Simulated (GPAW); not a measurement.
SnS2 (Berndtite-2T), treated twice.

The database entry behind the starting cell differs from later determinations by our own check (c about 0.5 % short), so it need not match the best structure at ambient conditions.

It takes space group P-3m1 (No. 164, trigonal). The conventional cell has a = 3.639 Å, b = 3.639 Å, c = 5.868 Å, α = 90.00°, β = 90.00°, γ = 120.00°. Nearest to Sn lie 6 S at 2.56 Å. S has 3 Sn at 2.56 Å nearest. Farther neighbours and most contacts between anions are not listed.

```
Sn S
1.0
     3.63900    0.00000    0.00000
    -1.81950    3.15147    0.00000
     0.00000    0.00000    5.86800
Sn S
1 2
Direct
  0.00000 0.00000 0.00000
  0.33333 0.66667 0.25000
  0.66667 0.33333 0.75000
```

The cell and positions come from the Crystallography Open Database and are kept as given unless a step says otherwise.

The first (GPAW, one-shot HSE06 on PBE, PAW, 6×6×4 mesh, static) moved the gap on the mesh from 1.48 eV to 2.33 eV.

**Question.** What gap does the second give (GPAW, G0W0 on PBE, PAW, 6×6×4 mesh, 200 bands, screening to 120 eV, Godby-Needs plasmon pole)?

2.43 eV, that is +0.10 eV from the first. The hybrid holds a fixed share of exchange, while G0W0 computes the screening of this system.

These stock PAW sets were not made for GW.

In the G0W0 run levels were corrected at 2 k points alone, so a gap called «on the mesh» is the least over those, and an edge elsewhere would be missed.

Wall times in the study that this comes from, which may hold more runs than are used here (GPAW, SnS2, 3 atoms, k-mesh 6×6×4, cutoff 450 eV), all on 4 MPI ranks of Intel Xeon Platinum 8488C (Sapphire Rapids), shared host:

| run | level | bands | screening cutoff | frequencies | wall time |
| --- | --- | --- | --- | --- | --- |
| SCF | PBE | – | – | – | 6.2 s |
| states at fixed density | PBE | 442 | – | – | 19 s |
| G0W0 | PBE | 200 | 120 eV | plasmon pole | 4.3 min |
| hybrid levels | HSE06 on PBE | – | – | – | 5 s |

Each time is that of one step. Some steps read the files of earlier runs, which need not all be listed here.

[Paths, hosts, dates, memory and timing lines, banners, echoed tables and standing remarks are left out of the program output.]

[Logs are printed without paths, hosts, clocks, repeated set-up lines and the standing remarks that a program may print on its own settings, such as how far it seeks lower states.]

[Runs of the session that timed out or met a known fault of the program may be left out.]

[Hosts, paths, dates, database ids (printed as entryN), source tags and the programs' standing remarks are cut or masked in the printed files.]
